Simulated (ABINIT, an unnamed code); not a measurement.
# RbHO (P2_1/m): G0W0 with ABINIT, start to end

Wanted: ground state, empty states, screening and self-energy for RbHO (P2_1/m).

Calculated with ABINIT 10.8.3; LDA and many-body steps on it, plane waves.

## (1) The structure

The structure is monoclinic, space group P2_1/m (No. 11). The conventional cell has a = 4.172 Å, b = 4.156 Å, c = 5.952 Å, α = 90.00°, β = 104.16°, γ = 90.00°. Rb has 4 H at 2.78 to 3.17 Å and 6 O at 2.78 to 3.31 Å nearest. H has 3 O at 0.97 to 2.76 Å and 2 H at 2.26 Å and 4 Rb at 2.78 to 3.17 Å nearest. O has 3 H at 0.97 to 2.76 Å and 6 Rb at 2.78 to 3.31 Å nearest. Farther neighbours and most contacts between anions are not listed.

Structure file:

```cif
data_structure
_symmetry_space_group_name_H-M 'P 1'
_symmetry_Int_Tables_number 1
_cell_length_a 4.1724
_cell_length_b 4.1562
_cell_length_c 5.9525
_cell_angle_alpha 90.000
_cell_angle_beta 104.155
_cell_angle_gamma 90.000
_cell_volume 100.09
loop_
_atom_site_label
_atom_site_type_symbol
_atom_site_fract_x
_atom_site_fract_y
_atom_site_fract_z
_atom_site_occupancy
Rb1 Rb 0.17334 0.25000 0.28828 1
Rb2 Rb 0.82666 0.75000 0.71172 1
H3 H 0.47785 0.25000 0.92235 1
H4 H 0.52215 0.75000 0.07765 1
O5 O 0.32904 0.25000 0.76989 1
O6 O 0.67096 0.75000 0.23011 1
```

The cell and positions are those that the Materials Project relaxed with its own functionals (PBE, PBE+U or r2SCAN), kept fixed.

## (2) Ground state

This step: ABINIT 10.8.3; DFT, LDA, plane waves, norm-conserving pseudopotentials.

The ground-state density comes first.

run.abi

```
acell 3*1.0 Angstrom
rprim 
  4.172359117500 0.000000000000 0.000000000000
  0.000000000000 4.156202050000 0.000000000000
  -1.455681873500 0.000000000000 5.771725941300
ntypat 3
znucl 37 1 8
natom 6
typat 1 1 2 2 3 3
xred 
  0.173336760000 0.250000000000 0.288281310000
  0.826663240000 0.750000000000 0.711718690000
  0.477848900000 0.250000000000 0.922349690000
  0.522151100000 0.750000000000 0.077650310000
  0.329041530000 0.250000000000 0.769892590000
  0.670958470000 0.750000000000 0.230107410000
pp_dirpath "pseudos"
pseudos "Rb.upf, H.upf, O.upf"
ecut 36
ngkpt 6 6 4
nshiftk 1
shiftk 0 0 0
kptopt 1
chksymbreak 0
nband 23
occopt 1
tolvrs 1e-10
nstep 60
prtwf 0
optforces 0
optstress 0
indata_prefix "in"
outdata_prefix "out"
tmpdata_prefix "tmp"
```

Command:

```console
> OMP_NUM_THREADS=1 mpirun -n 4 abinit run.abi > log
```

Numbers of over 12 decimals in the logs are rounded to 6 here.

The program printed:

```text
.Version 10.8.3 of ABINIT. v10.8.2 released Aug 2026.

 Symmetries : space group P2_1/m (# 11); Bravais mP (primitive monocl.)
================================================================================
 Values of the parameters that define the memory need of the present run
     intxc =       0    ionmov =       0      iscf =       7    lmnmax =       6
     lnmax =       6     mgfft =      64  mpssoang =       3    mqgrid =    3001
     natom =       6  nloc_mem =       1    nspden =       1   nspinor =       1
    nsppol =       1      nsym =       4    n1xccc =    2501    ntypat =       3
    occopt =       1   xclevel =       1
-    mband =          23        mffmem =           1         mkmem =          14
       mpw =        6992          nfft =      129600          nkpt =          56
================================================================================
  Rough estimation (10% accuracy) of disk space for files :
================================================================================

--------------------------------------------------------------------------------
------------- Echo of variables that govern the present computation ------------
--------------------------------------------------------------------------------
 -outvars: echo values of preprocessed input variables --------
            acell      1.8897261259E+00  1.8897261259E+00  1.8897261259E+00 Bohr

      chksymbreak           0
             ecut      3.60000000E+01 Hartree
-          fftalg         312

              ixc       -1012
              kpt      0.00000000E+00  0.00000000E+00  0.00000000E+00
                       1.66666667E-01  0.00000000E+00  0.00000000E+00
                       3.33333333E-01  0.00000000E+00  0.00000000E+00
                       5.00000000E-01  0.00000000E+00  0.00000000E+00
                       0.00000000E+00  1.66666667E-01  0.00000000E+00
                       1.66666667E-01  1.66666667E-01  0.00000000E+00
                       3.33333333E-01  1.66666667E-01  0.00000000E+00
                       5.00000000E-01  1.66666667E-01  0.00000000E+00
                       0.00000000E+00  3.33333333E-01  0.00000000E+00
   [... 39 further rows ...]
                       0.00000000E+00  3.33333333E-01  5.00000000E-01
                       1.66666667E-01  3.33333333E-01  5.00000000E-01
                       outvar_i_n : Printing only first  50 k-points.
         kptrlatt        6    0    0      0    6    0      0    0    4
          kptrlen      4.49941085E+01
P           mkmem          14
            natom           6
            nband          23
            ngfft          45      45      64
             nkpt          56
            nstep          60
             nsym           4
           ntypat           3
              occ      2.000000  2.000000  2.000000  2.000000  2.000000  2.000000
                       2.000000  2.000000  2.000000  2.000000  2.000000  2.000000
                       2.000000  2.000000  2.000000  2.000000  0.000000  0.000000
                       0.000000  0.000000  0.000000  0.000000  0.000000
        optforces           0
        optstress           0
            prtwf           0
            rprim      4.1723591175E+00  0.0000000000E+00  0.0000000000E+00
[...]
spgroup          11

           tolvrs      1.00000000E-10

             xred      1.7333676000E-01  2.5000000000E-01  2.8828131000E-01
[...]
znucl       37.00000    1.00000    8.00000

================================================================================

 chkinp: Checking input parameters for consistency.

================================================================================
== DATASET  1 ==================================================================
-   mpi_nproc: 4, omp_nthreads: 1 (-1 if OMP is not activated)

--- !DatasetInfo
iteration_state: {dtset: 1, }
dimensions: {natom: 6, nkpt: 56, mband: 23, nsppol: 1, nspinor: 1, nspden: 1, mpw: 6992, }
cutoff_energies: {ecut:  36.0, pawecutdg:  -1.0, }
electrons: {nelect:   3.20000000E+01, charge:   0.00000000E+00, occopt:   1.00000000E+00, tsmear:   1.00000000E-02, }

 Real(R)+Recip(G) space primitive vectors, cartesian coordinates (Bohr,Bohr^-1):
 R(1)=  7.8846160  0.0000000  0.0000000  G(1)=  0.1268293  0.0000000  0.0319875
 R(2)=  0.0000000  7.8540836  0.0000000  G(2)=  0.0000000  0.1273223  0.0000000
 R(3)= -2.7508401  0.0000000 10.9069813  G(3)=  0.0000000  0.0000000  0.0916844
 Unit cell volume ucvol=  6.7543045E+02 bohr^3
 Angles (23,13,12)=  9.00000000E+01  1.04155309E+02  9.00000000E+01 degrees

 getcut: wavevector=  0.0000  0.0000  0.0000  ngfft=  45  45  64
         ecut(hartree)=     36.000   => boxcut(ratio)=   2.06624

--- Pseudopotential description ------------------------------------------------
- Rb Generated using ONCVPSP code by D. R. Hamann
- 37.00000   9.00000  180309                  znucl, zion, pspdat
12 -1012 2 -1 2226                            pspcod,pspxc,lmax,lloc,mmax
     nproj     2     2     2
  pspatm : epsatm=   34.43095479
         --- l  ekb(1:nproj) -->
[...]
pspatm: atomic psp has been read  and splines computed

- H Generated using ONCVPSP code by D. R. Hamann
-  1.00000   1.00000  180309                  znucl, zion, pspdat
12 -1012 1 -1 1180                            pspcod,pspxc,lmax,lloc,mmax
     nproj     2     1     0
  pspatm : epsatm=    0.35439867
         --- l  ekb(1:nproj) -->
[...]
1   -0.275071
 pspatm: atomic psp has been read  and splines computed

- O Generated using ONCVPSP code by D. R. Hamann
-  8.00000   6.00000  201201                  znucl, zion, pspdat
12 -1012 2 -1 926                             pspcod,pspxc,lmax,lloc,mmax
     nproj     2     2     1
  pspatm : epsatm=    6.27558587
         --- l  ekb(1:nproj) -->
[...]
2   -1.033686
 pspatm: atomic psp has been read  and splines computed

   2.62790012E+03                                ecore*ucvol(ha*bohr**3)
--------------------------------------------------------------------------------

_setup2: Arith. and geom. avg. npw (full set) are    6968.368    6968.359

================================================================================

--- !BeginCycle
iteration_state: {dtset: 1, }
solver: {iscf: 7, nstep: 60, nline: 4, wfoptalg: 0, }
tolerances: {tolvrs: 1.00E-10, }

     iter   Etot(hartree)      deltaE(h)  residm     vres2
 ETOT  1  -88.076883542549    -8.808E+01 1.542E-01 1.731E+03
 ETOT  2  -87.894917120748     1.820E-01 5.372E-02 1.877E+03
 ETOT  3  -88.473981723216    -5.791E-01 9.672E-03 1.494E+02
 ETOT  4  -88.506564587744    -3.258E-02 7.835E-03 8.298E+00
 ETOT  5  -88.508525866880    -1.961E-03 4.097E-03 3.030E-01
 ETOT  6  -88.508602275581    -7.641E-05 2.709E-03 3.645E-03
 ETOT  7  -88.508602926286    -6.507E-07 4.219E-04 5.833E-04
 ETOT  8  -88.508603008334    -8.205E-08 2.703E-04 1.884E-05
 ETOT  9  -88.508603010924    -2.590E-09 1.471E-04 1.531E-06
 ETOT 10  -88.508603011115    -1.908E-10 9.473E-05 2.298E-08
 ETOT 11  -88.508603011119    -4.434E-12 1.505E-04 2.280E-09
 ETOT 12  -88.508603011120    -6.679E-13 9.028E-05 3.970E-10
 ETOT 13  -88.508603011119     7.674E-13 1.354E-04 1.463E-11

 At SCF step   13       vres2   =  1.46E-11 < tolvrs=  1.00E-10 =>converged.

--- !ResultsGS
iteration_state: {dtset: 1, }
comment   : Summary of ground state results
lattice_vectors:
- [  7.8846160,   0.0000000,   0.0000000, ]
- [  0.0000000,   7.8540836,   0.0000000, ]
- [ -2.7508401,   0.0000000,  10.9069813, ]
lattice_lengths: [   7.88462,    7.85408,   11.24853, ]
lattice_angles: [ 90.000, 104.155,  90.000, ] # degrees, (23, 13, 12)
lattice_volume:   6.7543045E+02
convergence: {deltae:  7.674E-13, res2:  1.463E-11, residm:  1.354E-04, diffor:  0.000E+00, }
etotal    :  -8.85086030E+01
entropy   :   0.00000000E+00
fermie    :  -9.66122946E-03
cartesian_stress_tensor: null
pressure_GPa: null
xred      :
- [  1.7334E-01,   2.5000E-01,   2.8828E-01, Rb]
- [  8.2666E-01,   7.5000E-01,   7.1172E-01, Rb]
- [  4.7785E-01,   2.5000E-01,   9.2235E-01,  H]
- [  5.2215E-01,   7.5000E-01,   7.7650E-02,  H]
- [  3.2904E-01,   2.5000E-01,   7.6989E-01,  O]
- [  6.7096E-01,   7.5000E-01,   2.3011E-01,  O]
cartesian_forces: null
force_length_stats: {min: null, max: null, mean: null, }

 Integrated electronic density in atomic spheres:
 ------------------------------------------------
 Atom  Sphere_radius  Integrated_density
[...]
================================================================================

 ----iterations are completed or convergence reached----

 Mean square residual over all n,k,spin=   28.062E-08; max=  13.537E-05
 reduced coordinates (array xred) for    6 atoms
[...]
0.826663240000      0.750000000000      0.711718690000
       0.477848900000      0.250000000000      0.922349690000
       0.522151100000      0.750000000000      0.077650310000
       0.329041530000      0.250000000000      0.769892590000
       0.670958470000      0.750000000000      0.230107410000
 rms dE/dt=  0.0000E+00; max dE/dt=  0.0000E+00; dE/dt below (all hartree)
    1       0.000000000000      0.000000000000      0.000000000000
    2       0.000000000000      0.000000000000      0.000000000000
    3       0.000000000000      0.000000000000      0.000000000000
    4       0.000000000000      0.000000000000      0.000000000000
    5       0.000000000000      0.000000000000      0.000000000000
    6       0.000000000000      0.000000000000      0.000000000000

 cartesian coordinates (angstrom) at end:
    1      0.303577     1.039051     1.663881
    2      2.413100     3.117152     4.107845
    3      0.651109     1.039051     5.323550
    4      2.065568     3.117152     0.448176
    5      0.252161     1.039051     4.443609
    6      2.464517     3.117152     1.328117
 length scales=  1.889726125908  1.889726125908  1.889726125908 bohr
              =  1.000000000000  1.000000000000  1.000000000000 angstroms
 prteigrs : about to open file out_EIG
 Fermi (or HOMO) energy (hartree) =  -0.00966   Average Vxc (hartree)=  -0.33231
 Eigenvalues (hartree) for nkpt=  56  k points:
 kpt#   1, nband= 23, wtk=  0.00694, kpt=  0.0000  0.0000  0.0000 (reduced coord)
  -0.92393   -0.91883   -0.62001   -0.61130   -0.36130   -0.34066   -0.33839   -0.33121
  -0.32815   -0.32678   -0.15724   -0.14608   -0.02346   -0.02224   -0.01516   -0.01188
   0.10066    0.17630    0.24466    0.26230    0.26243    0.27979    0.31083
 prteigrs : prtvol=0 or 1, do not print more k-points.

--- !EnergyTerms
iteration_state     : {dtset: 1, }
comment             : Components of total free energy in Hartree
kinetic             :  3.78076873457879E+01
hartree             :  1.93885611403203E+01
xc                  : -2.30372521427696E+01
Ewald energy        : -5.96494369626157E+01
psp_core            :  3.89070423178851E+00
local_psp           : -5.89938842637352E+01
non_local_psp       : -7.91498235989519E+00
total_energy        : -8.85086030111190E+01
total_energy_eV     : -2.40844178262775E+03
band_energy         : -1.10762856068436E+01

== END DATASET(S) ==============================================================
================================================================================

 -outvars: echo values of variables after computation  --------
           etotal     -8.8508603011E+01
            nband          23
             nkpt          56
          spgroup          11
 [... the other variables as echoed above ...]

 Calculation completed.
```

It took 70 s on 4 MPI ranks of Intel Xeon 6975P-C (Granite Rapids), shared host; peak memory 0.52 GiB; 4.7 min of CPU time.

Numbers from this step:

- total energy: -2408.4418 eV
- gap: 3.002 eV
- k of the valence top: 0, 0, 0.5
- k of the conduction bottom: 0, 0, 0
- least direct gap: 3.062 eV

The gap is indirect, with the least direct gap 0.06 eV higher.

[end of part 1 of 3]

[Paths, hosts, dates, memory and timing lines, banners, echoed tables and standing remarks are left out of the program output.]

[Logs are printed without paths, hosts, clocks, repeated set-up lines and the standing remarks that a program may print on its own settings, such as how far it seeks lower states.]

[Runs of the session that timed out or met a known fault of the program may be left out.]

[Hosts, paths, dates, database ids (printed as entryN), source tags and the programs' standing remarks are cut or masked in the printed files.]

[G0W0 gaps are taken among the corrected bands and points alone; a level outside them can change the order at an edge.]

[Where the unnamed code stands beside ABINIT at settings called matched, ABINIT's density can come from a denser mesh and the files from another edition; pairs whose starting gaps differed by over 0.03 eV were left out, so agreement reads better than it is.]
